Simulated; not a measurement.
System: BaF2 (Frankdicksonite), space group Fm-3m.

Symmetry: Fm-3m, No. 225, cubic system. The conventional cell has a = 6.200 Å, b = 6.200 Å, c = 6.200 Å, α = 90.00°, β = 90.00°, γ = 90.00°. Ba has 8 F at 2.68 Å nearest. F has 4 Ba at 2.68 Å nearest. Farther neighbours and most contacts between anions are not listed.

```
Ba F
1.0
     0.00000    3.10005    3.10005
     3.10005    0.00000    3.10005
     3.10005    3.10005    0.00000
Ba F
1 2
Direct
  0.00000 0.00000 0.00000
  0.75000 0.75000 0.75000
  0.25000 0.25000 0.25000
```

Computed with an electronic-structure code: DFT, PBE, plane waves, norm-conserving files, scalar-relativistic, independent-particle optical response without local fields. Settings: response mesh 10×10×10, line width 0.1 eV, cutoff 1320 eV, fixed occupations. Excitons and phonon-assisted transitions are missing, and so are local fields; PBE gaps are as a rule too small, which pulls the onset down and ε∞ up.

**Question.** What does the calculation give for the Im ε against photon energy?

Light drives vertical transitions, so the absorption sets in only above the least direct gap, 6.92 eV, apart from the broadening. Distinct peaks of the Im ε, any direction stand at 9.85, 11.85, 17.65, 18.30 and 19.60 eV; the one at 19.6 eV is strongest. It passes 3 % of its top at 7.05 eV.

The Im ε, any direction has structure finer than the step of the table below, so its rows give means over 0.5 eV, whole bins alone (the curve runs from 0 to 22 eV). Peaks (eV: height): 9.85: 5.20, 11.85: 3.65, 12.70: 2.58, 15.70: 2.35, 17.65: 5.23, 18.30: 4.12, 19.60: 6.10.

The Im ε, any direction by photon energy; means over each step:

| photon energy (eV) | Im ε, any direction |
| --- | --- |
| 6.5 | 4.3e-5 |
| 7.0 | 0.139 |
| 7.5 | 0.429 |
| 8.0 | 0.860 |
| 8.5 | 0.990 |
| 9.0 | 1.54 |
| 9.5 | 3.33 |
| 10.0 | 4.26 |
| 10.5 | 3.66 |
| 11.0 | 2.27 |
| 11.5 | 1.52 |
| 12.0 | 2.58 |
| 12.5 | 2.06 |
| 13.0 | 1.86 |
| 13.5 | 1.06 |
| 14.0 | 0.540 |
| 14.5 | 0.453 |
| 15.0 | 0.647 |
| 15.5 | 1.77 |
| 16.0 | 1.98 |
| 16.5 | 0.769 |
| 17.0 | 2.25 |
| 17.5 | 4.85 |
| 18.0 | 3.40 |
| 18.5 | 2.55 |
| 19.0 | 0.834 |
| 19.5 | 4.27 |
| 20.0 | 2.03 |
| 20.5 | 1.41 |
| 21.0 | 1.40 |
| 21.5 | 0.933 |

The run (SCF and optical response, PBE, BaF2, 3 atoms, k-mesh 6×6×6, cutoff 1320 eV, dense mesh 10×10×10) took 32 s on 4 threads of Arm Neoverse V1, shared host.

[Logs are printed without paths, hosts, clocks, repeated set-up lines and the standing remarks that a program may print on its own settings, such as how far it seeks lower states.]

[Hosts, paths, dates, database ids (printed as entryN), source tags and the programs' standing remarks are cut or masked in the printed files.]
